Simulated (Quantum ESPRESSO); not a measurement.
# BaF2 (Frankdicksonite): third-order response

Wanted: vibrational spectra of BaF2 (Frankdicksonite) from linear and non-linear response.

Calculated with Quantum ESPRESSO 8.0 development, patched; DFT LDA, scalar-relativistic, plane waves, PseudoDojo norm-conserving pseudopotentials.

### 1. The starting structure

It takes space group Fm-3m (No. 225, cubic). Conventional cell: a = 6.200 Å, b = 6.200 Å, c = 6.200 Å, α = 90.00°, β = 90.00°, γ = 90.00°. Nearest to Ba lie 8 F at 2.68 Å. Nearest to F lie 4 Ba at 2.68 Å. Farther neighbours and most contacts between anions are not listed.

As a file:

```cif
data_structure
_symmetry_space_group_name_H-M 'Fm-3m'
_symmetry_Int_Tables_number 225
_cell_length_a 6.2001
_cell_length_b 6.2001
_cell_length_c 6.2001
_cell_angle_alpha 90.000
_cell_angle_beta 90.000
_cell_angle_gamma 90.000
_cell_volume 238.34
loop_
_atom_site_label
_atom_site_type_symbol
_atom_site_symmetry_multiplicity
_atom_site_Wyckoff_symbol
_atom_site_fract_x
_atom_site_fract_y
_atom_site_fract_z
_atom_site_occupancy
Ba1 Ba 4 a 0.00000 0.00000 0.00000 1
F1 F 8 c 0.75000 0.25000 0.75000 1
```

### 2. A first look

Before anything dear is run, a loose run with smearing shows whether this is a metal and how far the cell is from rest.

probe.in

```
 &control
    calculation='scf',
    prefix='x',
    outdir='./tmp',
    pseudo_dir='./pseudo',
    tprnfor=.true.,
    tstress=.true.,
    verbosity='high',
 /
 &system
    ibrav=0,
    nat=3,
    ntyp=2,
    ecutwfc=84.0,
    occupations='smearing',
    smearing='gaussian',
    degauss=0.01,
 /
 &electrons
    conv_thr=1.0d-07,
    mixing_beta=0.7,
    electron_maxstep=100,
 /
ATOMIC_SPECIES
 Ba    137.3270  Ba.upf
 F      18.9984  F.upf
CELL_PARAMETERS angstrom
    -3.100050000    0.000000000    3.100050000
     0.000000000    3.100050000    3.100050000
    -3.100050000    3.100050000    0.000000000
ATOMIC_POSITIONS crystal
 Ba     0.000000000   0.000000000   0.000000000
 F      0.750000000   0.750000000   0.750000000
 F      0.250000000   0.250000000   0.250000000
K_POINTS automatic
 6 6 6 0 0 0
```

Launch:

```bash
$ OMP_NUM_THREADS=1 mpirun -n 4 pw.x -nk 4 -in probe.in > probe.out
```

Output:

```text
[banners, grids, parts of the stress and lines that vanish by symmetry left out]
Program PWSCF v.8.0dev
     Message from routine setup:
     using ibrav=0 with symmetry is DISCOURAGED, use correct ibrav instead
[...]
kinetic-energy cutoff     =      84.0000  Ry
     charge density cutoff     =     336.0000  Ry
     scf convergence threshold =      1.0E-07
[...]
Exchange-correlation= SLA-PW-NOGX-NOGC
                           (   1   4   0   0   0   0   0)
[...]
48 Sym. Ops., with inversion, found
[...]
(     0          1          0      )
                  (     0          0          1      )
[...]
(  0.0000000  1.0000000  0.0000000 )
                  (  0.0000000  0.0000000  1.0000000 )
[...]
(     1          0         -1      )
                  (     0          0         -1      )
[...]
(     0          1         -1      )
                  (     0          1          0      )
[...]
( -1.0000000  0.0000000  0.0000000 )
                  (  0.0000000  1.0000000  0.0000000 )
[...]
number of k points=    16  Gaussian smearing, width (Ry)=  0.0100
[...]
End of self-consistent calculation
[...]
the Fermi energy is     6.7381 ev
!    total energy              =    -155.16443635 Ry
[...]
convergence has been achieved in   8 iterations
[...]
atom    1 type  1   force =     0.00000000    0.00000000    0.00000000
     atom    2 type  2   force =     0.00000000    0.00000000    0.00000000
     atom    3 type  2   force =     0.00000000    0.00000000    0.00000000
[...]
Total force =     0.000000     Total SCF correction =     0.000000
[...]
total   stress  (Ry/bohr**3)                   (kbar)     P=      -41.50
[...]
XML data file, charge density, pseudopotentials, collected wavefunctions

   JOB DONE.
```

Run time: 11 s. Hardware: 4 MPI ranks of AMD EPYC (Zen 3), shared host; 43 s of CPU time.

Numbers from this step:

```yaml
volume_per_atom: 19.86 Å³
pressure: -4.15 GPa
gap_on_the_k_mesh: 6.451 eV
```

A gap of 6.5 eV opens on this mesh, so the crystal is taken as an insulator; the start stands at -4.2 GPa.

### 3. Relaxation

The relaxation runs at a cutoff a fifth above that of the response, since stress converges more slowly with the basis than frequencies do. Forces and stress are brought to rest with tight thresholds.

relax.in

```
 &control
    calculation='vc-relax',
    prefix='x',
    outdir='./tmp',
    pseudo_dir='./pseudo',
    tprnfor=.true.,
    tstress=.true.,
    forc_conv_thr=2.0d-05,
    etot_conv_thr=1.0d-07,
    nstep=40,
 /
 &system
    ibrav=0,
    nat=3,
    ntyp=2,
    ecutwfc=101,
    occupations='fixed',
    nbnd=14,
 /
 &electrons
    conv_thr=1.0d-11,
    mixing_beta=0.7,
    electron_maxstep=100,
 /
 &ions
 /
 &cell
    press_conv_thr=0.2,
 /
ATOMIC_SPECIES
 Ba    137.3270  Ba.upf
 F      18.9984  F.upf
CELL_PARAMETERS angstrom
    -3.100050000    0.000000000    3.100050000
     0.000000000    3.100050000    3.100050000
    -3.100050000    3.100050000    0.000000000
ATOMIC_POSITIONS crystal
 Ba     0.000000000   0.000000000   0.000000000
 F      0.750000000   0.750000000   0.750000000
 F      0.250000000   0.250000000   0.250000000
K_POINTS automatic
 6 6 6 0 0 0
```

Launch:

```bash
$ OMP_NUM_THREADS=1 mpirun -n 4 pw.x -nk 4 -in relax.in > relax.out
```

Output:

```text
[banners, grids, parts of the stress and lines that vanish by symmetry left out]
[banner, memory and clock lines left out]
Program PWSCF v.8.0dev

[...]
kinetic-energy cutoff     =     101.0000  Ry
     charge density cutoff     =     404.0000  Ry
     scf convergence threshold =      1.0E-11
[...]
energy convergence thresh.=      1.0E-07
     force convergence thresh. =      2.0E-05
     press convergence thresh. =      2.0E-01
     Exchange-correlation= SLA-PW-NOGX-NOGC
                           (   1   4   0   0   0   0   0)
[...]
48 Sym. Ops., with inversion, found
[...]
number of k points=    16
[...]
End of self-consistent calculation
[...]
highest occupied, lowest unoccupied level (ev):     2.7696    9.2207
!    total energy              =    -155.16447960 Ry
[...]
convergence has been achieved in  12 iterations
[...]
atom    1 type  1   force =     0.00000000    0.00000000   -0.00000000
     atom    2 type  2   force =    -0.00000000    0.00000000   -0.00000000
     atom    3 type  2   force =     0.00000000   -0.00000000    0.00000000
     Total force =     0.000000     Total SCF correction =     0.000000
[...]
total   stress  (Ry/bohr**3)                   (kbar)     P=      -41.53
[...]
number of bfgs steps    =   0
[...]
CELL_PARAMETERS (angstrom)
[...]
ATOMIC_POSITIONS (crystal)
Ba              -0.0000000000       -0.0000000000        0.0000000000
F                0.7500000000        0.7500000000        0.7500000000
F                0.2500000000        0.2500000000        0.2500000000
[...]
New effective cutoffs (rho, wfc):  409.24  102.44
[...]
End of self-consistent calculation
[...]
highest occupied, lowest unoccupied level (ev):     2.9678    9.5112
!    total energy              =    -155.16654687 Ry
[...]
convergence has been achieved in   8 iterations
[...]
atom    1 type  1   force =     0.00000000    0.00000000    0.00000000
     atom    2 type  2   force =     0.00000000    0.00000000    0.00000000
     atom    3 type  2   force =     0.00000000   -0.00000000   -0.00000000
     Total force =     0.000000     Total SCF correction =     0.000000
[...]
total   stress  (Ry/bohr**3)                   (kbar)     P=      -30.17
[...]
number of bfgs steps    =   1
[...]
CELL_PARAMETERS (angstrom)
[...]
ATOMIC_POSITIONS (crystal)
Ba              -0.0000000000       -0.0000000000        0.0000000000
[...]
New effective cutoffs (rho, wfc):  418.10  104.66
[...]
End of self-consistent calculation
[...]
highest occupied, lowest unoccupied level (ev):     3.2796    9.9631
!    total energy              =    -155.16829443 Ry
[...]
convergence has been achieved in   9 iterations
[...]
atom    1 type  1   force =     0.00000000    0.00000000    0.00000000
     atom    2 type  2   force =    -0.00000000   -0.00000000    0.00000000
     atom    3 type  2   force =     0.00000000    0.00000000    0.00000000
     Total force =     0.000000     Total SCF correction =     0.000000
[...]
total   stress  (Ry/bohr**3)                   (kbar)     P=      -10.47
[...]
number of bfgs steps    =   2
[...]
CELL_PARAMETERS (angstrom)
[...]
ATOMIC_POSITIONS (crystal)
[...]
New effective cutoffs (rho, wfc):  422.78  105.83
[...]
End of self-consistent calculation
[...]
highest occupied, lowest unoccupied level (ev):     3.4471   10.2033
!    total energy              =    -155.16850048 Ry
[...]
convergence has been achieved in   9 iterations
[...]
atom    1 type  1   force =     0.00000000    0.00000000    0.00000000
     atom    2 type  2   force =     0.00000000   -0.00000000    0.00000000
     atom    3 type  2   force =    -0.00000000    0.00000000   -0.00000000
     Total force =     0.000000     Total SCF correction =     0.000000
[...]
total   stress  (Ry/bohr**3)                   (kbar)     P=        1.04
[...]
number of bfgs steps    =   3
[...]
CELL_PARAMETERS (angstrom)
[...]
ATOMIC_POSITIONS (crystal)
[...]
New effective cutoffs (rho, wfc):  422.36  105.72
[...]
End of self-consistent calculation
[...]
highest occupied, lowest unoccupied level (ev):     3.4319   10.1816
!    total energy              =    -155.16850241 Ry
[...]
convergence has been achieved in   6 iterations
[...]
atom    1 type  1   force =     0.00000000    0.00000000    0.00000000
     atom    2 type  2   force =     0.00000000    0.00000000    0.00000000
     atom    3 type  2   force =     0.00000000    0.00000000    0.00000000
     Total force =     0.000000     Total SCF correction =     0.000000
[...]
total   stress  (Ry/bohr**3)                   (kbar)     P=       -0.03
[...]
number of bfgs steps    =   4
[...]
small trust_radius: resetting bfgs history
[...]
CELL_PARAMETERS (angstrom)
[...]
ATOMIC_POSITIONS (crystal)
[...]
New effective cutoffs (rho, wfc):  422.36  105.72
[...]
End of self-consistent calculation
[...]
highest occupied, lowest unoccupied level (ev):     3.4321   10.1818
!    total energy              =    -155.16850241 Ry
[...]
convergence has been achieved in   3 iterations
[...]
atom    1 type  1   force =     0.00000000    0.00000000   -0.00000000
     atom    2 type  2   force =     0.00000000    0.00000000    0.00000000
     atom    3 type  2   force =     0.00000000    0.00000000    0.00000000
     Total force =     0.000000     Total SCF correction =     0.000000
[...]
total   stress  (Ry/bohr**3)                   (kbar)     P=       -0.02
[...]
bfgs converged in   6 scf cycles and   5 bfgs steps
[...]
End of BFGS Geometry Optimization
     Final enthalpy           =    -155.1685024130 Ry
     File ./tmp/x.bfgs deleted, as requested
[...]
CELL_PARAMETERS (angstrom)
[...]
ATOMIC_POSITIONS (crystal)
[...]
F                0.7500000000        0.7500000000        0.7500000000
F                0.2500000000        0.2500000000        0.2500000000
[...]
Final scf calculation at the relaxed structure.
[...]
kinetic-energy cutoff     =     101.0000  Ry
     charge density cutoff     =     404.0000  Ry
     scf convergence threshold =      1.0E-13
[...]
press convergence thresh. =      2.0E-01
     Exchange-correlation= SLA-PW-NOGX-NOGC
                           (   1   4   0   0   0   0   0)
[...]
48 Sym. Ops., with inversion, found
[...]
number of k points=    16
[...]
End of self-consistent calculation
[...]
highest occupied, lowest unoccupied level (ev):     3.4321   10.1818
!    total energy              =    -155.16849341 Ry
[...]
convergence has been achieved in  15 iterations
[...]
atom    1 type  1   force =     0.00000000    0.00000000    0.00000000
     atom    2 type  2   force =     0.00000000    0.00000000    0.00000000
     atom    3 type  2   force =    -0.00000000   -0.00000000   -0.00000000
     Total force =     0.000000     Total SCF correction =     0.000000
[...]
total   stress  (Ry/bohr**3)                   (kbar)     P=       -0.06
[...]
XML data file, charge density, pseudopotentials, collected wavefunctions
```

The job ended after 1.7 min (4 MPI ranks).

The steps of the relaxation:

```csv
step,energy less that of the first step (eV),largest force (eV/Å),pressure (GPa),volume (Å³)
1,0.0000,0.0000,-4.15,59.58
2,-0.0281,0.0000,-3.02,58.33
3,-0.0519,0.0000,-1.05,56.49
4,-0.0547,0.0000,0.10,55.55
5,-0.0547,0.0000,0.00,55.64
6,-0.0547,0.0000,0.00,55.63
7,-0.0546,0.0000,-0.01,55.63
```

```csv
"conventional cell, symmetrised",before,after,change
a (Å),6.200,6.060,-2.3 %
b (Å),6.200,6.060,-2.3 %
c (Å),6.200,6.060,-2.3 %
volume (Å³/atom),19.86,18.54,-6.6 %
```

The relaxed structure:

```cif
data_structure
_symmetry_space_group_name_H-M 'P 1'
_symmetry_Int_Tables_number 1
_cell_length_a 4.2850
_cell_length_b 4.2850
_cell_length_c 4.2850
_cell_angle_alpha 60.000
_cell_angle_beta 60.000
_cell_angle_gamma 60.000
_cell_volume 55.63
loop_
_atom_site_label
_atom_site_type_symbol
_atom_site_fract_x
_atom_site_fract_y
_atom_site_fract_z
_atom_site_occupancy
Ba1 Ba 0.00000 0.00000 0.00000 1
F2 F 0.75000 0.75000 0.75000 1
F3 F 0.25000 0.25000 0.25000 1
```

The last row of the table of steps is pw.x's closing run on a basis chosen anew for the final cell, so its energy can jump.

Numbers from this step:

```yaml
volume_per_atom: 18.54 Å³
pressure: -0.006000 GPa
gap_on_the_k_mesh: 6.750 eV
```

The volume changes by -6.6 % from the cell with which this run began.

### 4. Ground state

Perturbation theory inherits every error of the wavefunctions, so the threshold is set near the limit of the arithmetic. With a gap, occupations are fixed, which also allows the response to an electric field.

scf.in

```
 &control
    calculation='scf',
    prefix='x',
    outdir='./tmp',
    pseudo_dir='./pseudo',
    tprnfor=.true.,
    tstress=.true.,
 /
 &system
    ibrav=0,
    nat=3,
    ntyp=2,
    ecutwfc=84.0,
    occupations='fixed',
    nbnd=14,
 /
 &electrons
    conv_thr=1.0d-12,
    mixing_beta=0.7,
    electron_maxstep=100,
 /
ATOMIC_SPECIES
 Ba    137.3270  Ba.upf
 F      18.9984  F.upf
CELL_PARAMETERS angstrom
    -3.029968066    0.000000000    3.029968066
     0.000000000    3.029968066    3.029968066
    -3.029968066    3.029968066    0.000000000
ATOMIC_POSITIONS crystal
 Ba     0.000000000   0.000000000   0.000000000
 F      0.750000000   0.750000000   0.750000000
 F      0.250000000   0.250000000   0.250000000
K_POINTS automatic
 8 8 8 0 0 0
```

Launch:

```bash
$ OMP_NUM_THREADS=1 mpirun -n 4 pw.x -nk 4 -in scf.in > scf.out
```

Output:

```text
[banners, grids, parts of the stress and lines that vanish by symmetry left out]
[banner, memory and clock lines left out]
Program PWSCF v.8.0dev

[...]
kinetic-energy cutoff     =      84.0000  Ry
     charge density cutoff     =     336.0000  Ry
     scf convergence threshold =      1.0E-12
[...]
Exchange-correlation= SLA-PW-NOGX-NOGC
                           (   1   4   0   0   0   0   0)
[...]
48 Sym. Ops., with inversion, found
[...]
number of k points=    29
[...]
End of self-consistent calculation
[...]
highest occupied, lowest unoccupied level (ev):     3.4697   10.1818
!    total energy              =    -155.16845011 Ry
[...]
convergence has been achieved in  13 iterations
[...]
atom    1 type  1   force =    -0.00000000   -0.00000000    0.00000000
     atom    2 type  2   force =    -0.00000000    0.00000000   -0.00000000
     atom    3 type  2   force =     0.00000000   -0.00000000    0.00000000
     Total force =     0.000000     Total SCF correction =     0.000000
[...]
total   stress  (Ry/bohr**3)                   (kbar)     P=       -0.08
[...]
XML data file, charge density, pseudopotentials, collected wavefunctions
```

It took 28 s on 4 MPI ranks.

Numbers from this step:

```yaml
pressure: -0.008 GPa
gap_on_the_k_mesh: 6.712 eV
```

The cell stands at -0.008 GPa, close enough for phonons.

(Part 1 of 2 ends here.)

[Host names and launcher messages were left out of these logs when they were recorded.]

[Logs are printed without paths, hosts, clocks, repeated set-up lines and the standing remarks that a program may print on its own settings, such as how far it seeks lower states.]

[Hosts, paths, dates, database ids (printed as entryN), source tags and the programs' standing remarks are cut or masked in the printed files.]
